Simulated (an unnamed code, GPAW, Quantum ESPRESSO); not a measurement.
# Bands by layer and vacuum level of monolayer T-PbI2, part 6 of 8

Wanted: the bands by layer, the work function or ionisation potential, and valence spectra of monolayer T-PbI2. Spin–orbit coupling is left out of the bands unless a step names it.

unnamed code, Quantum ESPRESSO 7.5 and GPAW 26.7.0; DFT, LDA, plane-wave PAW, default files, scalar-relativistic (the session's first sound run).

So far, gap on the k-mesh (eV): step 2 (the crystal that the slab is cut from, LDA) 2.18; step 3 (relaxing the atoms, LDA) 2.21; step 4 (bands by layer, LDA) 2.21; step 5 (the same cell in Quantum ESPRESSO) 2.20.

## (8) Quantum ESPRESSO: bands

Level of this step: DFT, LDA, plane waves, ultrasoft GBRV pseudopotentials, scalar-relativistic (Quantum ESPRESSO).

The main run's cell is run in Quantum ESPRESSO, with other potentials, to see which digits hang on the program.

bands.in reads:

```
&control
  calculation = 'bands'
  prefix = 'pes'
  outdir = './tmp'
  pseudo_dir = './pp'
  verbosity = 'high'
/
&system
  ibrav = 0
  nat = 3
  ntyp = 2
  ecutwfc = 40.0
  ecutrho = 200.0
  occupations = 'smearing'
  nbnd = 23
  smearing = 'fd'
  degauss = 0.00147
/
&electrons
  conv_thr = 3e-09
  mixing_beta = 0.3
  electron_maxstep = 120
  mixing_mode = 'local-TF'
  diago_full_acc = .true.
/
ATOMIC_SPECIES
I 126.9045 i_lda_v1.uspp.F.UPF
Pb 207.2000 pb_lda_v1.uspp.F.UPF
CELL_PARAMETERS angstrom
 4.631695548 0.000000000 0.000000000
 -2.315847774 4.011166007 0.000000000
 0.000000000 0.000000000 18.718766389
ATOMIC_POSITIONS crystal
I 0.000000000 0.000000000 0.592935169
Pb 0.666666667 0.333333333 0.499995757
I 0.333333333 0.666666667 0.407056345
K_POINTS crystal
48
 0.33333333 0.33333333 0.00000000 1
 0.31666667 0.31666667 0.00000000 1
 0.30000000 0.30000000 0.00000000 1
 0.28333333 0.28333333 0.00000000 1
 0.26666667 0.26666667 0.00000000 1
 0.25000000 0.25000000 0.00000000 1
 ! [... 40 more points ...]
 0.36666667 0.26666667 0.00000000 1
 0.35000000 0.30000000 0.00000000 1
```

The run is started by

```console
> OMP_NUM_THREADS=1 mpirun -n 8 pw.x -nk 8 -in bands.in > bands.out
```

Numbers of over 12 decimals in the logs are rounded to 6 here.

Output:

```text
[banner, memory and clock lines left out]
Program PWSCF v.7.5 starts

          URL

     Atomic positions and unit cell read from directory:
     ./tmp/pes.save/

     Message from routine setup:
     using ibrav=0 with symmetry is DISCOURAGED, use correct ibrav instead

     G-vector sticks info

     bravais-lattice index     =            0
     lattice parameter (alat)  =       8.7526  a.u.
     unit-cell volume          =    2346.8453 (a.u.)^3
     number of atoms/cell      =            3
     number of atomic types    =            2
     number of electrons       =        28.00
     number of Kohn-Sham states=           23
     kinetic-energy cutoff     =      40.0000  Ry
     charge density cutoff     =     200.0000  Ry
     Exchange-correlation= SLA  PZ   NOGX NOGC
                           (   1   1   0   0   0   0   0)

     celldm(1)=   8.752636  celldm(2)=   0.000000  celldm(3)=   0.000000
     celldm(4)=   0.000000  celldm(5)=   0.000000  celldm(6)=   0.000000

     crystal axes: (cart. coord. in units of alat)
               a(1) = (   1.000000   0.000000   0.000000 )
               a(2) = (  -0.500000   0.866025   0.000000 )
               a(3) = (   0.000000   0.000000   4.041450 )

     reciprocal axes: (cart. coord. in units 2 pi/alat)
               b(1) = (  1.000000  0.577350 -0.000000 )
               b(2) = (  0.000000  1.154701  0.000000 )
               b(3) = (  0.000000 -0.000000  0.247436 )

     PseudoPot. # 1 for I  read from file:
     ./pp/i_lda_v1.uspp.F.UPF
     Pseudo is Ultrasoft + core correction, Zval =  7.0
     Generated by new atomic code, or converted to UPF format
     Using radial grid of  893 points,  6 beta functions with:
                l(1) =   0
                l(2) =   0
                l(3) =   1
[...]
Q(r) pseudized with  8 coefficients,  rinner =    1.500   1.500   1.500
                                                       1.500   1.500

     PseudoPot. # 2 for Pb read from file:
     ./pp/pb_lda_v1.uspp.F.UPF
     Pseudo is Ultrasoft + core correction, Zval = 14.0
     Generated by new atomic code, or converted to UPF format
     Using radial grid of  899 points,  6 beta functions with:
[...]
l(5) =   2
                l(6) =   2
     Q(r) pseudized with  6 coefficients,  rinner =    1.000   1.000   1.000
                                                       1.000   1.000

     atomic species   valence    mass     pseudopotential
     I                 7.00   126.90450     I ( 1.00)
     Pb               14.00   207.20000     Pb( 1.00)

     12 Sym. Ops., with inversion, found ( 6 have fractional translation)

                                    s                        frac. trans.

      isym =  1     identity

 cryst.   s( 1) = (     1          0          0      )
                  (     0          1          0      )
[...]
cryst.   s(11) = (     1          1          0      )
[...]
cart.    s(11) = (  0.5000000  0.8660254  0.0000000 )
[...]
isym = 12     inv. 180 deg rotation - cryst. axis [1,1,0]

 cryst.   s(12) = (     0         -1          0      )
[...]
cart.    s(12) = (  0.5000000 -0.8660254  0.0000000 )
                  ( -0.8660254 -0.5000000  0.0000000 )
                  (  0.0000000  0.0000000  1.0000000 )

   Cartesian axes

     site n.     atom                  positions (alat units)
         1        I      tau(   1) = (   0.0000000   0.0000000   2.3963179  )
         2        Pb     tau(   2) = (   0.5000000   0.2886751   2.0207079  )
         3        I      tau(   3) = (  -0.0000000   0.5773503   1.6450979  )

   Crystallographic axes

     site n.     atom                  positions (cryst. coord.)
         1        I      tau(   1) = (  0.0000000  0.0000000  0.5929352  )
         2        Pb     tau(   2) = (  0.6666667  0.3333333  0.4999958  )
         3        I      tau(   3) = (  0.3333333  0.6666667  0.4070563  )

     number of k points=    48  Fermi-Dirac smearing, width (Ry)=  0.0015
                       cart. coord. in units 2pi/alat
        k(    1) = (   0.3333333   0.5773503   0.0000000), wk =   0.0416667
        k(    2) = (   0.3166667   0.5484828   0.0000000), wk =   0.0416667
        k(    3) = (   0.3000000   0.5196152   0.0000000), wk =   0.0416667
[...]
cryst. coord.
[...]
k(   47) = (   0.3666667   0.2666667   0.0000000), wk =   0.0416667
        k(   48) = (   0.3500000   0.3000000   0.0000000), wk =   0.0416667

     Dense  grid:   112047 G-vectors     FFT dimensions: (  45,  45, 160)

     Smooth grid:    80369 G-vectors     FFT dimensions: (  36,  36, 144)

     Check: negative core charge=   -0.000004

     The potential is recalculated from file :
     ./tmp/pes.save/charge-density

     negative rho (up, down):  1.658E-02 0.000E+00
     Starting wfcs are   17 randomized atomic wfcs +    6 random wfcs

     Band Structure Calculation
     Davidson diagonalization with overlap

     Computing kpt #:     1  of     6 on this pool
     c_bands:  2 eigenvalues not converged
MPI_ABORT was invoked on rank 6 in communicator MPI_COMM_WORLD
  Errorcode: 1

NOTE: invoking MPI_ABORT causes Open MPI to kill all MPI processes.
You may or may not see output from other processes, depending on
exactly when Open MPI kills them.

"abort". This may have caused other processes in the application to be
terminated by signals sent by prterun (as reported here).
```

The run ended with an error.

## (9) The same cell in GPAW

This step: DFT, LDA, PAW datasets of GPAW, plane waves, scalar-relativistic (GPAW 26.7.0).

GPAW, with its own PAW datasets and plane waves, is a further check on the main run's cell.

run.py reads:

```python
import json
import numpy as np
from ase import Atoms
from ase.parallel import paropen
from gpaw import GPAW, PW, FermiDirac, Mixer, MixerDif, setup_paths

atoms = Atoms(['I', 'Pb', 'I'],
              cell=[[4.631696, 0.0, 0.0], [-2.315848, 4.011166, 0.0], [0.0, 0.0, 18.718766]],
              scaled_positions=[[0.0, 0.0, 0.592935], [0.666667, 0.333333, 0.499996], [0.333333, 0.666667, 0.407056]],
              pbc=(True, True, True))
params = dict(mode=PW(420),
              xc='LDA',
              kpts={'size': (6, 6, 1), 'gamma': True},
              occupations=FermiDirac(0.02),
              nbands=-9,
              maxiter=200,
              txt='gs.txt',
              mixer=Mixer(0.05, 8, 80))
atoms.calc = calc = GPAW(**params)
atoms.get_potential_energy()
ef = calc.get_fermi_level()
nk, ns = len(calc.get_ibz_k_points()), calc.get_number_of_spins()
out = dict(free=atoms.get_potential_energy(force_consistent=True), ef=ef, nel=calc.get_number_of_electrons(), cell=atoms.cell[:], frac=atoms.get_scaled_positions(wrap=False),
           eig=[[calc.get_eigenvalues(k, s) for k in range(nk)] for s in range(ns)], forces=atoms.get_forces(apply_constraint=False))
out['v'] = calc.get_electrostatic_potential().mean(axis=(0, 1))
out['site_potential'] = calc.get_atomic_electrostatic_potentials()
dos = calc.dos(shift_fermi_level=False)
e = ef + np.arange(-30, 12, 0.05)
out['e'], out['dos'] = e - ef, dos.raw_dos(e, width=0.12)
kpts = [[0.333333, 0.333333, 0.0], [0.316667, 0.316667, 0.0], [0.3, 0.3, 0.0], [0.283333, 0.283333, 0.0], ..., [0.35, 0.3, 0.0]]  # list cut here
bands = calc.fixed_density(kpts=kpts, symmetry='off', txt='bands.txt', convergence={'bands': -2})
out['band_e'] = [[bands.get_eigenvalues(k, s) for k in range(len(kpts))] for s in range(ns)]
bands.write('bands.gpw', mode='all')
with paropen('out.json', 'w') as f:
    json.dump(out, f, default=lambda a: a.tolist())
```

The run is started by

```console
> OMP_NUM_THREADS=1 mpirun -n 8 gpaw python run.py > run.log
```

Output:

```text
__  _  _
 | _ |_)|_||  |
 |__||  | ||/\| - 26.7.0

units:  Angstrom and eV
cores:  8
OpenMP: True

Versions:

Paths:

Git-hashes:

OMP_NUM_THREADS: 1

Environment variables:
  GPAW_CPUPY:          False
  GPAW_DEBUG:          False
  GPAW_MPI_BACKEND:    cgpaw
  GPAW_MPI_OPTIONS:    None
  GPAW_NO_C_EXTENSION: False
  GPAW_NO_GPU_MPI:     False
  GPAW_TRACE:          False
  GPAW_USE_GPUS:       False

Input parameters:
  mode=PW(ecut=420.0),
  kpts=MonkhorstPack(size=(6, 6, 1), gamma=True),
  maxiter=200,
  mixer=Pulay(name='pulay', nmaxold=8, beta=0.05, weight=80, sigma=0.015, g_ss=None),
  nbands=-9,
  occupations=Occupations(name='fermi-dirac', width=0.02, fixmagmom=False),
  xc=XC(name='LDA')

Diagonalizing LCAO Hamiltonian
Converting LCAO to pw mode

       I
              Pb

         I

Atoms  # Å, Bohr magnetons
|   | symbol |         x |        y |         z |    initial magnetic moments |
|---|--------|-----------|----------|-----------|-----------------------------|
| 0 |      I |  0.000000 | 0.000000 | 11.099012 | ( 0.0000,  0.0000,  0.0000) |
| 1 |     Pb |  2.315850 | 1.337054 |  9.359308 | ( 0.0000,  0.0000,  0.0000) |
| 2 |      I | -0.000002 | 2.674112 |  7.619586 | ( 0.0000,  0.0000,  0.0000) |

Unit cell  # Å
| periodic |         x |        y |         z |   lengths |     angles |
|----------|-----------|----------|-----------|-----------|------------|
|      yes |  4.631696 | 0.000000 |  0.000000 |  4.631696 |  90.000000 |
|      yes | -2.315848 | 4.011166 |  0.000000 |  4.631696 |  90.000000 |
|      yes |  0.000000 | 0.000000 | 18.718766 | 18.718766 | 120.000002 |

Number of symmetries: 1
Symmetry operations  # r_c * U_cc + t_c -> r_c
|   | kind |            matrix            |
|---|------|------------------------------|
| 0 |  E   |  1, 0, 0,  0, 1, 0,  0, 0, 1 |

BZ-sampling:
  Number of BZ points: 36
  Number of IBZ points: 20

  Monkhorst-Pack size: [6, 6, 1]
  Monkhorst-Pack shift: [0.083333, 0.083333, 0.0]

K-points  # in reciprocal-cell coordinates
|     |                                coordinates |     weight |
|-----|--------------------------------------------|------------|
|   0 | (  0.00000000,   0.00000000,   0.00000000) | 0.02777778 |
|   1 | (  0.00000000,   0.16666667,   0.00000000) | 0.05555556 |
|   2 | (  0.00000000,   0.33333333,   0.00000000) | 0.05555556 |
|   3 | (  0.00000000,   0.50000000,   0.00000000) | 0.02777778 |
|   4 | (  0.16666667,  -0.33333333,   0.00000000) | 0.05555556 |
|   5 | (  0.16666667,  -0.16666667,   0.00000000) | 0.05555556 |
|   6 | (  0.16666667,   0.00000000,   0.00000000) | 0.05555556 |
|   7 | (  0.16666667,   0.16666667,   0.00000000) | 0.05555556 |
|   8 | (  0.16666667,   0.33333333,   0.00000000) | 0.05555556 |
|   9 | (  0.16666667,   0.50000000,   0.00000000) | 0.05555556 |
| ... |                                            |            |
|  19 | (  0.50000000,   0.50000000,   0.00000000) | 0.02777778 |

Plane wave coefficients: 6813
Cutoff: 420.0 eV

Spin-components: 1 (collinear spins)
Bands:           23
Projectors:      16
Spin-degeneracy: 2
Datatype:        complex128

  Storage: CPU
  Wave functions: 50_143_680 bytes (6_267_960 per core)
  Projectors: 50_143_680 bytes (6_267_960 per core)

Parallelization:
  kpt:    4
  domain: 2
  band:   1

Density:
  Valence electrons: 28.0
  Components: 1
  Grid points: [24 24 90]
  Charge: 0.0  # |e|

Potential:
  Grid points: [24 24 90]

species:
  I:
    name:    Iodine
    Z:       53.0
    valence: 7
    core:    46
    charge:  0.0  # [|e|]
    file:    I.LDA.gz
    compensation charges:
      type: gauss
      rc: 0.37  # [Å]
      lmax: 2
    cutoffs:
      filter: 2.06  # [Å]
      core: 2.90  # [Å]
    projectors
    | kind |    occ | energy [eV] | rcut [Å] |
    |------|--------|-------------|----------|
    |   5s |  2.000 |     -17.626 |    1.164 |
    |   5p |  5.000 |      -7.241 |    1.164 |
    |    s |        |       9.585 |    1.164 |
    |    p |        |      19.970 |    1.164 |
    |    d |        |       0.000 |    1.164 |

    Using partial waves for I as LCAO basis

  Pb:
    name:    Lead
    Z:       82.0
    valence: 14
    core:    68
    charge:  0.0  # [|e|]
    file:    Pb.LDA.gz
    compensation charges:
      type: gauss
      rc: 0.38  # [Å]
      lmax: 2
    cutoffs:
      filter: 2.36  # [Å]
      core: 2.43  # [Å]
    projectors
    | kind |    occ | energy [eV] | rcut [Å] |
    |------|--------|-------------|----------|
    |   6s |  2.000 |     -12.249 |    1.259 |
    |   6p |  2.000 |      -3.713 |    1.275 |
    |   5d | 10.000 |     -21.326 |    1.217 |
    |    s |        |      14.962 |    1.259 |
    |    p |        |      23.498 |    1.275 |
    |    d |        |       5.885 |    1.217 |

    Using partial waves for Pb as LCAO basis

Reference energy: -953737.904088  # eV

eigensolver:
  PPCG
  Converge bands: occupied
  niter=2

density mixing:
  Pulay-Mixer
  Linear mixing parameters: 0.05
  Old densities: 8
  Fourier metric: weight=80, sigma=0.015

occupation numbers:
  Fermi-Dirac:
    width: 0.0200  # eV

poisson solver:
  ecut: 3360.0  # eV

xc functional:
  name: None

convergence criteria:
- Maximum [total energy] change in last 3 cyles: 0.0005 eV / valence electron
- Maximum integral of absolute [dens]ity change: 0.0001 electrons / valence electron
- Maximum integral of absolute [eigenst]ate change: 4e-08 eV^2 / valence electron
maximum number of iterations: 200

SCF iterations
|iter     |      energy | eigst |  dens |
|---------|-------------|-------|-------|
|iter:   1|  -10.213824 | -0.25 |       |
|iter:   2|  -10.180320 | -2.05 | -1.41 |
|iter:   3|  -10.066409 | -2.29 | -1.45 |
|iter:   4|  -10.061598 | -2.97 | -1.71 |
|iter:   5|  -10.053945c| -3.68 | -1.80 |
|iter:   6|  -10.059243c| -3.31 | -2.16 |
|iter:   7|  -10.052960c| -3.52 | -2.20 |
|iter:   8|  -10.053190c| -5.04 | -3.07 |
|iter:   9|  -10.052911c| -5.51 | -2.83 |
|iter:  10|  -10.052902c| -6.14 | -3.56 |
|iter:  11|  -10.052900c| -6.58 | -3.83 |
|iter:  12|  -10.052900c| -7.77c| -4.16c|

Converged in 12 steps
Energy contributions relative to reference atoms: (reference = -953737.904088)

Energy contributions:
  Kinetic:          19.709208
  Coulomb:         -20.492201
  Zero:             -0.008303
  External:          0.000000
  Xc:               -9.261603
  Entropy:          -0.000000
  Spinorbit:         0.000000
  ----------------------------
  Free energy:     -10.052900
  Extrapolated:    -10.052900

dipole moment: (-10.900252, -20.039215, 0.000221)  # |e|*Ang

Fermi level: -1.907
Eigenvalues  # (at kpt = [0.000, 0.000, 0.000])
| band index |      eig [eV] | occ [0-2] |
|------------|---------------|-----------|
|          0 |       -19.163 |     2.000 |
|        ... |               |           |
|          6 |       -14.765 |     2.000 |
|          7 |        -9.871 |     2.000 |
|          8 |        -4.392 |     2.000 |
|          9 |        -4.392 |     2.000 |
|         10 |        -4.283 |     2.000 |
|         11 |        -4.108 |     2.000 |
|         12 |        -4.108 |     2.000 |
|         13 |        -3.894 |     2.000 |
|         14 |        -1.224 |     0.000 |
|         15 |        -0.082 |     0.000 |
|         16 |        -0.082 |     0.000 |
|         17 |         2.325 |     0.000 |
|         18 |         2.723 |     0.000 |
|         19 |         3.321 |     0.000 |
|         20 |         4.078 |     0.000 |
|         21 |         4.315 |     0.000 |
|         22 |         4.315 |     0.000 |

Gap: 2.187 eV
Transition (v -> c):
  (s=0, k=14, n=13, [0.33, 0.33, 0.00]) -> (s=0, k=0, n=14, [0.00, 0.00, 0.00])
Direct/indirect transitions are different
Direct gap: 2.670 eV
Transition at: (s=0, k=0, n=13, [0.00, 0.00, 0.00])

Forces  # eV/Ang
|        x |        y |        z |
|----------|----------|----------|
|  0.00000 | -0.00000 |  0.06701 |  # I    0
| -0.00000 | -0.00001 | -0.00149 |  # Pb   1
|  0.00000 | -0.00000 | -0.06731 |  # I    2

```

Numbers from this step:

* free energy: -10.05 eV
* Fermi energy: -1.907 eV
* gap on the k-mesh: 2.187 eV
* ionisation potential, upper face: 6.553 eV
* upper vacuum level less the lowest empty level (Kohn–Sham affinity): 4.366 eV
* ionisation potential, lower face: 6.553 eV

A(k,E), total over k along the path and E. Zero: valence-band maximum.

Values in eV⁻¹, 12 rows by 16 columns, each cell a mean:
```
0.13 0.12 0.12 0.14 0.16 0.44 0.94 0.72 0.22 0.18 0.36 0.82 0.93 0.66 0.17 0.13
2.60 2.34 1.82 1.13 0.43 0.12 0.10 0.11 0.17 1.04 1.73 1.79 1.84 1.82 2.28 2.58
0.17 0.48 1.03 1.69 2.15 1.87 1.77 1.81 1.94 1.51 1.01 0.96 0.93 0.95 0.51 0.16
0.04 0.04 0.05 0.09 0.34 0.94 0.97 0.99 0.85 0.36 0.13 0.09 0.08 0.06 0.04 0.04
0.04 0.05 0.05 0.05 0.06 0.08 0.10 0.09 0.07 0.06 0.05 0.04 0.04 0.04 0.04 0.04
0.85 0.87 0.88 0.88 0.88 0.54 0.21 0.34 0.79 0.76 0.34 0.16 0.13 0.20 0.67 0.85
1.92 1.90 1.95 2.17 2.75 3.67 5.04 4.48 2.82 2.22 2.58 2.69 2.70 2.59 2.11 1.92
0.69 1.08 1.33 1.97 2.00 1.51 0.46 0.91 2.04 2.28 1.92 1.88 1.82 1.68 1.10 0.69
2.22 1.87 1.66 0.78 0.13 0.06 0.05 0.06 0.09 0.56 0.99 0.99 0.96 1.19 1.80 2.22
0.07 0.07 0.05 0.04 0.03 0.02 0.02 0.02 0.03 0.03 0.05 0.08 0.10 0.09 0.08 0.07
0.02 0.02 0.02 0.02 0.01 0.01 0.02 0.02 0.01 0.02 0.02 0.02 0.02 0.02 0.02 0.02
0.01 0.01 0.01 0.01 0.01 0.02 0.10 0.05 0.01 0.01 0.01 0.01 0.01 0.01 0.01 0.01
```
Columns: k along the path (Å⁻¹) from 0 to 2.14; rows upwards: E (eV) from -6.20 to 5.85.

Peaks of A(k,E) at the labelled points: for each region the eleven nearest the zero at most, each over 6 % of that point's highest, and the highest may be left out; weight and spread sum the levels within three half widths or 0.3 eV, so near peaks share levels. Peaks of the spectral function, the first 40 of 63 rows:

| point | weight on | E (eV) | A (1/eV) | weight near the peak | rms spread of levels (eV) |
| --- | --- | --- | --- | --- | --- |
| K | total | -2.6 | 8.077 | 2 | 0 |
| K | total | -2.24 | 4.403 | 1 | 0 |
| K | total | -0.82 | 8.026 | 2 | 0 |
| K | total | 0 | 4.061 | 1 | 0 |
| K | total | 4.2 | 8.073 | 2 | 0 |
| K | total | 4.58 | 4.307 | 1 | 0 |
| K | top | -2.6 | 2.175 | 0.534 | 0 |
| K | top | -2.24 | 1.495 | 0.347 | 0 |
| K | top | -0.82 | 2.721 | 0.678 | 0 |
| K | top | 0 | 1.428 | 0.352 | 0 |
| K | top | 4.2 | 1.614 | 0.397 | 0 |
| K | top | 4.58 | 1.115 | 0.264 | 0 |
| K | middle | -2.6 | 1.955 | 0.493 | 0 |
| K | middle | -2.24 | 0.344 | 0.061 | 0 |
| K | middle | -0.82 | 0.872 | 0.216 | 0 |
| K | middle | 0 | 0.67 | 0.166 | 0 |
| K | middle | 4.2 | 3.368 | 0.848 | 0 |
| K | middle | 4.56 | 0.669 | 0.129 | 0 |
| Γ | total | -0.98 | 10.11 | 5 | 0.128 |
| Γ | total | -0.7 | 9.72 | 6 | 0.179 |
| Γ | total | -0.5 | 5.356 | 3 | 0.101 |
| Γ | total | 2.18 | 4.035 | 1 | 0 |
| Γ | total | 3.32 | 7.965 | 2 | 0 |
| Γ | total | 5.74 | 4.145 | 1 | 0 |
| Γ | top | -0.98 | 3.341 | 1.715 | 0.13 |
| Γ | top | -0.7 | 3.485 | 1.948 | 0.168 |
| Γ | top | -0.5 | 1.431 | 0.979 | 0.091 |
| Γ | top | 2.18 | 0.944 | 0.234 | 0 |
| Γ | top | 3.32 | 1.14 | 0.285 | 0 |
| Γ | top | 5.74 | 1.499 | 0.363 | 0 |
| Γ | middle | -0.98 | 1.21 | 0.497 | 0.115 |
| Γ | middle | -0.7 | 0.78 | 0.757 | 0.211 |
| Γ | middle | -0.48 | 1.13 | 0.383 | 0.1 |
| Γ | middle | 2.18 | 0.661 | 0.161 | 0 |
| Γ | middle | 3.32 | 3.887 | 0.98 | 0 |
| Γ | middle | 5.74 | 0.36 | 0.088 | 0 |
| M | total | -2.96 | 4.032 | 1 | 0 |
| M | total | -1.94 | 4.457 | 2 | 0.12 |
| M | total | -1.7 | 4.448 | 2 | 0.12 |
| M | total | -0.72 | 8.142 | 3 | 0.088 |

(Continued in part 7 of 8.)

[Logs are printed without paths, hosts, clocks, repeated set-up lines and the standing remarks that a program may print on its own settings, such as how far it seeks lower states.]

[Hosts, paths, dates, database ids (printed as entryN), source tags and the programs' standing remarks are cut or masked in the printed files.]

[Maps of the electrostatic potential energy from the unnamed code leave out the sawtooth potential of an applied field or a dipole correction, so their vacuum need not be flat; work functions include it.]
